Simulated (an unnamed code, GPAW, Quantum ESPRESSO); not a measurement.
# Bands by layer and vacuum level of the (100) face of fcc Ag (10-atom slab), part 7 of 9

Aim: the bands that angle-resolved photoemission would see on the (100) face of fcc Ag (10-atom slab), and the vacuum level.

From the literature, measured:
- Work function, bare Ag(001) substrate: 4.36 eV (photoemission secondary electron cut-off; sputtered and annealed single crystal in UHV). “Tunable Energy Level Alignment in the Multilayers of Carboxylic Acids on Silver”, 2022, arxiv:2204.02141.
- Work function, clean Ag(100) surface: 4.38 eV (synchrotron photoelectron spectroscopy, secondary electron cut-off; sputtered and annealed single crystal in UHV). “Robust Dipolar Layers between Organic Semiconductors and Silver for Energy-Level Alignment”, 2023, arxiv:2312.08233.
- Work function, clean Ag(100): 4.64 eV (photoelectric measurement; bulk silver surface, earlier work; Literature value quoted for comparison). Quoted in “Spatial inhomogeneity and temporal dynamics of a 2D electron gas in interaction with a 2D adatom gas”, 2016, arxiv:1610.05007.

unnamed code, Quantum ESPRESSO 7.5 and GPAW 26.7.0; DFT, PBEsol, plane-wave PAW, default files, scalar-relativistic (the session's first sound run).

So far, work function, upper face (eV): step 3 (relaxation, PBEsol) 4.39; step 4 (layer-resolved bands, DOS and potential, PBEsol) 4.38; step 5 (with spin–orbit coupling, PBEsol spin-orbit) 4.38; step 7 (Quantum ESPRESSO: planar potential) 4.40.

### Step 10. GPAW, plane waves

This step: DFT, PBEsol, PAW datasets of GPAW, plane waves, scalar-relativistic (GPAW 26.7.0).

GPAW, with its own PAW datasets and plane waves, is a further check on the main run's cell.

run.py reads:

```python
import json
import numpy as np
from ase import Atoms
from ase.parallel import paropen
from gpaw import GPAW, PW, FermiDirac, Mixer, MixerDif, setup_paths

setup_paths.insert(0, '.')
atoms = Atoms(['Ag', 'Ag', 'Ag', 'Ag', 'Ag', 'Ag', 'Ag', 'Ag', 'Ag', 'Ag'],
              cell=[[2.888885, 0.0, 0.0], [-2.888885, 2.888885, 0.0], [0.0, 0.0, 31.38475]],
              scaled_positions=[[1.0, 1.0, 0.788143], [1.0, 0.5, 0.725476], [1.0, 1.0, 0.661394], [1.0, 0.5, 0.597631], [1.0, 1.0, 0.532544], [1.0, 0.5, 0.467456], [1.0, 1.0, 0.402369], [1.0, 0.5, 0.338606], [1.0, 1.0, 0.274524], [1.0, 0.5, 0.211857]],
              pbc=(True, True, True))
params = dict(mode=PW(420),
              xc='PBEsol',
              kpts={'size': (18, 18, 1), 'gamma': True},
              occupations=FermiDirac(0.05),
              nbands=-11,
              maxiter=200,
              txt='gs.txt',
              mixer=Mixer(0.05, 8, 80))
atoms.calc = calc = GPAW(**params)
atoms.get_potential_energy()
ef = calc.get_fermi_level()
nk, ns = len(calc.get_ibz_k_points()), calc.get_number_of_spins()
out = dict(free=atoms.get_potential_energy(force_consistent=True), ef=ef, nel=calc.get_number_of_electrons(), cell=atoms.cell[:], frac=atoms.get_scaled_positions(wrap=False),
           eig=[[calc.get_eigenvalues(k, s) for k in range(nk)] for s in range(ns)], forces=atoms.get_forces(apply_constraint=False))
out['v'] = calc.get_electrostatic_potential().mean(axis=(0, 1))
out['site_potential'] = calc.get_atomic_electrostatic_potentials()
dos = calc.dos(shift_fermi_level=False)
e = ef + np.arange(-30, 12, 0.05)
out['e'], out['dos'] = e - ef, dos.raw_dos(e, width=0.15)
kpts = [[0.5, 0.0, 0.0], [0.458333, 0.0, 0.0], [0.416667, 0.0, 0.0], [0.375, 0.0, 0.0], ..., [0.027778, 0.027778, 0.0]]  # list cut here
bands = calc.fixed_density(kpts=kpts, symmetry='off', txt='bands.txt', convergence={'bands': -2})
out['band_e'] = [[bands.get_eigenvalues(k, s) for k in range(len(kpts))] for s in range(ns)]
bands.write('bands.gpw', mode='all')
with paropen('out.json', 'w') as f:
    json.dump(out, f, default=lambda a: a.tolist())
```

The run is started by

```console
$ gpaw-setup -f PBEsol Ag > setup.log
$ OMP_NUM_THREADS=1 mpirun -n 8 gpaw python run.py > run.log
```

Numbers of over 12 decimals in the logs are rounded to 6 here.

The program printed:

```text
__  _  _
 | _ |_)|_||  |
 |__||  | ||/\| - 26.7.0

units:  Angstrom and eV
cores:  8
OpenMP: True

Versions:

Paths:

Git-hashes:

OMP_NUM_THREADS: 1

Environment variables:
  GPAW_CPUPY:          False
  GPAW_DEBUG:          False
  GPAW_MPI_BACKEND:    cgpaw
  GPAW_MPI_OPTIONS:    None
  GPAW_NO_C_EXTENSION: False
  GPAW_NO_GPU_MPI:     False
  GPAW_TRACE:          False
  GPAW_USE_GPUS:       False

Input parameters:
  mode=PW(ecut=420.0),
  kpts=MonkhorstPack(size=(18, 18, 1), gamma=True),
  maxiter=200,
  mixer=Pulay(name='pulay', nmaxold=8, beta=0.05, weight=80, sigma=0.015, g_ss=None),
  nbands=-11,
  occupations=Occupations(name='fermi-dirac', width=0.05, fixmagmom=False),
  xc=XC(name='PBEsol')

Diagonalizing LCAO Hamiltonian
Converting LCAO to pw mode

        Ag

          Ag
        Ag

          Ag
        Ag

          Ag
        Ag

          Ag
        Ag

          Ag

Atoms  # Å, Bohr magnetons
|   | symbol |        x |        y |         z |    initial magnetic moments |
|---|--------|----------|----------|-----------|-----------------------------|
| 0 |     Ag | 0.000000 | 2.888885 | 24.735671 | ( 0.0000,  0.0000,  0.0000) |
| 1 |     Ag | 1.444443 | 1.444443 | 22.768883 | ( 0.0000,  0.0000,  0.0000) |
| 2 |     Ag | 0.000000 | 2.888885 | 20.757685 | ( 0.0000,  0.0000,  0.0000) |
| 3 |     Ag | 1.444443 | 1.444443 | 18.756500 | ( 0.0000,  0.0000,  0.0000) |
| 4 |     Ag | 0.000000 | 2.888885 | 16.713760 | ( 0.0000,  0.0000,  0.0000) |
| 5 |     Ag | 1.444443 | 1.444443 | 14.670990 | ( 0.0000,  0.0000,  0.0000) |
| 6 |     Ag | 0.000000 | 2.888885 | 12.628250 | ( 0.0000,  0.0000,  0.0000) |
| 7 |     Ag | 1.444443 | 1.444443 | 10.627065 | ( 0.0000,  0.0000,  0.0000) |
| 8 |     Ag | 0.000000 | 2.888885 |  8.615867 | ( 0.0000,  0.0000,  0.0000) |
| 9 |     Ag | 1.444443 | 1.444443 |  6.649079 | ( 0.0000,  0.0000,  0.0000) |

Unit cell  # Å
| periodic |         x |        y |         z |   lengths |     angles |
|----------|-----------|----------|-----------|-----------|------------|
|      yes |  2.888885 | 0.000000 |  0.000000 |  2.888885 |  90.000000 |
|      yes | -2.888885 | 2.888885 |  0.000000 |  4.085500 |  90.000000 |
|      yes |  0.000000 | 0.000000 | 31.384750 | 31.384750 | 135.000000 |

Number of symmetries: 4
Symmetry operations  # r_c * U_cc + t_c -> r_c
|   | kind |            matrix            |
|---|------|------------------------------|
| 0 |  σ   |  1, 1, 0,  0,-1, 0,  0, 0, 1 |
| 1 |  E   |  1, 0, 0,  0, 1, 0,  0, 0, 1 |
| 2 |  C2  | -1, 0, 0,  0,-1, 0,  0, 0, 1 |
| 3 |  σ   | -1,-1, 0,  0, 1, 0,  0, 0, 1 |

BZ-sampling:
  Number of BZ points: 324
  Number of IBZ points: 91

  Monkhorst-Pack size: [18, 18, 1]
  Monkhorst-Pack shift: [0.027778, 0.027778, 0.0]

K-points  # in reciprocal-cell coordinates
|     |                                coordinates |     weight |
|-----|--------------------------------------------|------------|
|   0 | ( -0.00000000,  -0.00000000,   0.00000000) | 0.00308642 |
|   1 | (  0.05555556,  -0.11111111,   0.00000000) | 0.00617284 |
|   2 | (  0.05555556,  -0.05555556,   0.00000000) | 0.01234568 |
|   3 | (  0.05555556,  -0.00000000,   0.00000000) | 0.00617284 |
|   4 | (  0.11111111,  -0.22222222,   0.00000000) | 0.00617284 |
|   5 | (  0.11111111,  -0.16666667,   0.00000000) | 0.01234568 |
|   6 | (  0.11111111,  -0.11111111,   0.00000000) | 0.01234568 |
|   7 | (  0.11111111,  -0.05555556,   0.00000000) | 0.01234568 |
|   8 | (  0.11111111,  -0.00000000,   0.00000000) | 0.00617284 |
|   9 | (  0.16666667,  -0.33333333,   0.00000000) | 0.00617284 |
| ... |                                            |            |
|  90 | (  0.50000000,   0.50000000,   0.00000000) | 0.00617284 |

Plane wave coefficients: 5158
Cutoff: 420.0 eV

Spin-components: 1 (collinear spins)
Bands:           96
Projectors:      60
Spin-degeneracy: 2
Datatype:        complex128

  Storage: CPU
  Wave functions: 711_879_168 bytes (88_984_896 per core)
  Projectors: 185_385_200 bytes (23_173_150 per core)

Parallelization:
  kpt:    8
  domain: 1
  band:   1

Density:
  Valence electrons: 170.0
  Components: 1
  Grid points: [ 20  20 150]
  Charge: 0.0  # |e|

Potential:
  Grid points: [ 20  20 150]

species:
  Ag:
    name:    Silver
    Z:       47.0
    valence: 17
    core:    30
    charge:  0.0  # [|e|]
    compensation charges:
      type: gauss
      rc: 0.40  # [Å]
      lmax: 2
    cutoffs:
      filter: 2.35  # [Å]
      core: 2.19  # [Å]
    projectors
    | kind |    occ | energy [eV] | rcut [Å] |
    |------|--------|-------------|----------|
    |   5s |  1.000 |      -4.417 |    1.286 |
    |   4p |  6.000 |     -58.524 |    1.328 |
    |   5p |  0.000 |      -0.670 |    1.328 |
    |   4d | 10.000 |      -7.455 |    1.180 |
    |    s |        |      22.795 |    1.286 |
    |    d |        |      19.756 |    1.180 |

    Using partial waves for Ag as LCAO basis

Reference energy: -1445289.675771  # eV

eigensolver:
  PPCG
  Converge bands: occupied
  niter=2

density mixing:
  Pulay-Mixer
  Linear mixing parameters: 0.05
  Old densities: 8
  Fourier metric: weight=80, sigma=0.015

occupation numbers:
  Fermi-Dirac:
    width: 0.0500  # eV

poisson solver:
  ecut: 3360.0  # eV

xc functional:
  name: PBEsol with 2 nearest neighbor stencil

convergence criteria:
- Maximum [total energy] change in last 3 cyles: 0.0005 eV / valence electron
- Maximum integral of absolute [dens]ity change: 0.0001 electrons / valence electron
- Maximum integral of absolute [eigenst]ate change: 4e-08 eV^2 / valence electron
maximum number of iterations: 200

SCF iterations
|iter     |      energy | eigst |  dens |
|---------|-------------|-------|-------|
|iter:   1|  -35.874736 | -0.27 |       |
|iter:   2|  -35.252964 | -1.82 | -1.31 |
|iter:   3|  -33.264607 | -1.32 | -1.35 |
|iter:   4|  -33.177297 | -2.86 | -1.97 |
|iter:   5|  -33.156295 | -3.74 | -2.02 |
|iter:   6|  -33.111955c| -3.33 | -2.11 |
|iter:   7|  -33.114365c| -4.08 | -2.72 |
|iter:   8|  -33.106329c| -3.77 | -2.64 |
|iter:   9|  -33.106072c| -4.71 | -3.22 |
|iter:  10|  -33.106069c| -5.27 | -3.53 |
|iter:  11|  -33.105989c| -5.53 | -3.50 |
|iter:  12|  -33.106004c| -6.20 | -3.89 |
|iter:  13|  -33.106016c| -6.66 | -4.06c|
|iter:  14|  -33.106018c| -7.59c| -4.30c|

Converged in 14 steps
Energy contributions relative to reference atoms: (reference = -1445289.675771)

Energy contributions:
  Kinetic:         -29.105439
  Coulomb:          14.837200
  Zero:              2.170910
  External:          0.000000
  Xc:              -20.997920
  Entropy:          -0.021538
  Spinorbit:         0.000000
  ----------------------------
  Free energy:     -33.116787
  Extrapolated:    -33.106018

dipole moment: (-45.272630, -45.272626, 0.000113)  # |e|*Ang

Fermi level: 3.760
Eigenvalues  # (at kpt = [-0.000, -0.000, 0.000])
| band index |      eig [eV] | occ [0-2] |
|------------|---------------|-----------|
|          0 |       -51.728 |     2.000 |
|        ... |               |           |
|         81 |         0.859 |     2.000 |
|         82 |         0.939 |     2.000 |
|         83 |         0.939 |     2.000 |
|         84 |         1.052 |     2.000 |
|         85 |         1.052 |     2.000 |
|         86 |         1.382 |     2.000 |
|         87 |         2.556 |     2.000 |
|         88 |         3.752 |     1.077 |
|         89 |         4.819 |     0.000 |
|         90 |         5.306 |     0.000 |
|         91 |         7.956 |     0.000 |
|         92 |         8.531 |     0.000 |
|         93 |         9.957 |     0.000 |
|         94 |        11.118 |     0.000 |
|         95 |        12.204 |     0.000 |

No gap
No difference between direct/indirect transitions

Forces  # eV/Ang
|        x |       y |        z |
|----------|---------|----------|
|  0.00000 | 0.00000 | -0.01435 |  # Ag   0
|  0.00000 | 0.00000 | -0.00749 |  # Ag   1
|  0.00000 | 0.00000 |  0.02655 |  # Ag   2
|  0.00000 | 0.00000 | -0.15782 |  # Ag   3
|  0.00000 | 0.00000 | -0.00050 |  # Ag   4
|  0.00000 | 0.00000 | -0.00055 |  # Ag   5
|  0.00000 | 0.00000 |  0.15711 |  # Ag   6
| -0.00000 | 0.00000 | -0.02682 |  # Ag   7
|  0.00000 | 0.00000 |  0.00762 |  # Ag   8
|  0.00000 | 0.00000 |  0.01418 |  # Ag   9

```

This step gave:

* free energy: -33.12 eV
* Fermi energy: 3.760 eV
* work function, upper face: 4.389 eV
* work function, lower face: 4.389 eV
* DOS at the Fermi level: 2.626 states/eV/cell

A(k,E), total over k along the path and E. Zero: Fermi level.

Ten even steps from '_' (0.1 eV⁻¹) to '@' (20.5 eV⁻¹), each cell a mean:
```
____________________________________________________________
__..____________________....______________________________..
....________________________________..______________________
..____________________________..____....____________________
____________________________________....____________________
________________________..__..______....____________________
________________________......______....__________________..
________________________..::..____________________________::
________________________::--..____________________________::
________________________..__....__________________________..
______..______________....____....______..______________....
::........................____........__..................__
%%##==------==++++==============--==++++==----==++++========
**##@@**++**######************++**%%**++++****######********
--==++%%%%##########**++++++++**##**##******##########**++++
::::--==**%%**++++##@@%%########++==++##%%%%%%**++**##@@%%##
::::==**##++++++++****%%@@@@%%**++==--==**##**++++++****%%@@
====**%%@@**==--------------==**************++--------------
******==--==++====++==--------++++******++==++++========----
==--......::::----::--::::::::..............::------::--::::
__________..........________________________..........______
____________......____________________________......________
```
Columns: k along the path (Å⁻¹) from 0 to 6.14 (not evenly spaced); rows upwards: E (eV) from -7.7 to 3.7.

Peaks of A(k,E) at the labelled points: for each region the eleven nearest the zero at most, each over 6 % of that point's highest, and the highest may be left out; weight and spread sum the levels within three half widths or 0.3 eV, so near peaks share levels. Peaks of the spectral function, the first 40 of 120 rows:

```tsv
point	weight on	E (eV)	A (1/eV)	weight near the peak	rms spread of levels (eV)
(½,0)	total	-6.22	14.64	14	0.204
(½,0)	total	-4.68	5.438	6	0.427
(½,0)	total	-4.14	5.9	8	0.441
(½,0)	total	-2.74	20.82	20	0.222
(½,0)	total	1.66	3.71	4	0.279
(½,0)	total	2.22	3.785	4	0.279
(½,0)	total	3.1	3.462	2	0
(½,0)	top	-6.1	2.462	3.42	0.317
(½,0)	top	-5.56	2.625	2.698	0.276
(½,0)	top	-4.7	1.048	1.177	0.435
(½,0)	top	-4.14	1.224	1.493	0.434
(½,0)	top	-3.08	3.619	4.29	0.306
(½,0)	top	-2.78	3.495	4.149	0.271
(½,0)	top	1.68	0.418	0.647	0.252
(½,0)	top	2.22	0.831	0.647	0.252
(½,0)	top	3.1	0.948	0.562	0
(½,0)	middle	-5.9	4.436	5.315	0.273
(½,0)	middle	-4.68	1.685	1.72	0.408
(½,0)	middle	-4.12	1.683	2.646	0.447
(½,0)	middle	-3.6	3.463	3.521	0.339
(½,0)	middle	-2.72	6.329	5.465	0.198
(½,0)	middle	1.66	1.484	1.094	0.223
(½,0)	middle	2.18	0.584	1.094	0.223
(½,0)	middle	3.1	1.112	0.66	0
Γ	total	-7.1	3.17	3	0.41
Γ	total	-6.18	10.82	12	0.276
Γ	total	-4.74	13.77	12	0.251
Γ	total	-3.7	18.39	20	0.3
Γ	total	-3.34	16.06	22	0.33
Γ	total	-3	15.91	17	0.265
Γ	total	-1.22	2.222	1	0
Γ	total	0	1.949	1	0
Γ	total	1.06	2.029	2	0.243
Γ	total	1.54	1.975	2	0.243
Γ	top	-7.6	0.518	0.508	0.282
Γ	top	-7.1	0.671	0.683	0.4
Γ	top	-5.84	2.331	2.269	0.267
Γ	top	-4.74	2.504	2.394	0.268
Γ	top	-3.7	3.565	3.788	0.304
Γ	top	-3.32	3.235	4.883	0.346
```

The planar mean, electrostatic potential oscillates, so the rows of the table below give means over windows of 1.99 Å about each position, cut where the curve ends. Its maxima inside the range that stand out by 2 % of the span (Å: eV): 7.6: -1.19, 9.6: -0.877, 11.6: -0.971, 13.6: -0.686, 15.7: -0.624, 17.8: -0.687, 19.8: -0.972, 21.8: -0.877, 23.7: -1.19. Its minima: 6.7: -17.2, 8.6: -17.5, 10.7: -17.4, 12.7: -17.4, 14.6: -17.4, 16.7: -17.4, 18.7: -17.4, 20.7: -17.4, 22.8: -17.5, 24.7: -17.2.

From the Fermi level. Table of planar mean, electrostatic potential by z; means over each step:

```tsv
z (Å)	planar mean, electrostatic potential (eV)
0.99	4.39
2.98	4.38
4.97	3.04
6.96	-8.31
8.95	-8.39
10.94	-8.38
12.93	-8.26
14.92	-8.24
16.91	-8.26
18.90	-8.37
20.89	-8.37
22.88	-8.48
24.87	-7.80
26.86	3.99
28.85	4.39
30.84	4.39
```

The DOS has structure finer than the step of the table below, so its rows give means over 0.5 eV, whole bins alone (the curve runs from -9.1 to 4.7 eV). Peaks (eV: height): -5.90: 28.3, -4.50: 36.3, -3.00: 36.2.

Table of DOS by E, zero at the Fermi level; means over each step:

```tsv
E (eV)	DOS (states/eV/cell)
-8.5	0
-8.0	0.0661
-7.5	0.539
-7.0	1.03
-6.5	5.46
-6.0	24.0
-5.5	24.5
-5.0	25.3
-4.5	32.9
-4.0	28.3
-3.5	29.6
-3.0	31.0
-2.5	6.17
-2.0	2.26
-1.5	2.43
-1.0	2.25
-0.5	2.76
0.0	2.65
0.5	2.81
1.0	2.88
1.5	2.80
2.0	2.79
2.5	2.43
3.0	2.83
3.5	3.00
4.0	3.27
```

Levels are drawn here with a half width of 0.2 eV, so heights of A(k,E) don't compare between steps with other widths.

### Step 11. Cross-check between programs

Each program ran the same cell and functional with its own potentials and basis. Levels are from each run's zero of energy.

```tsv
quantity	unnamed code	QE	GPAW
work function, upper face (eV)	4.38	4.40	4.39
level at (½,0) (eV)	-2.73	-2.73	-2.71
level at (½,0) (eV)	-2.72	-2.73	-2.71
level at (½,0) (eV)	-2.69	-2.69	-2.67
level at (½,0) (eV)	-2.48	-2.48	-2.46
level at Γ (eV)	-2.83	-2.84	-2.82
level at Γ (eV)	-2.72	-2.73	-2.71
level at Γ (eV)	-2.37	-	-
level at Γ (eV)	-1.20	-	-
level at (0,½) (eV)	-0.56	-0.56	-0.55
level at (0,½) (eV)	-0.51	-0.51	-0.52
level at (0,½) (eV)	-0.48	-0.48	-0.49
level at (0,½) (eV)	0.08	0.08	0.07
```

(Continued in part 8 of 9.)

[Logs are printed without paths, hosts, clocks, repeated set-up lines and the standing remarks that a program may print on its own settings, such as how far it seeks lower states.]

[Hosts, paths, dates, database ids (printed as entryN), source tags and the programs' standing remarks are cut or masked in the printed files.]

[Maps of the electrostatic potential energy from the unnamed code leave out the sawtooth potential of an applied field or a dipole correction, so their vacuum need not be flat; work functions include it.]
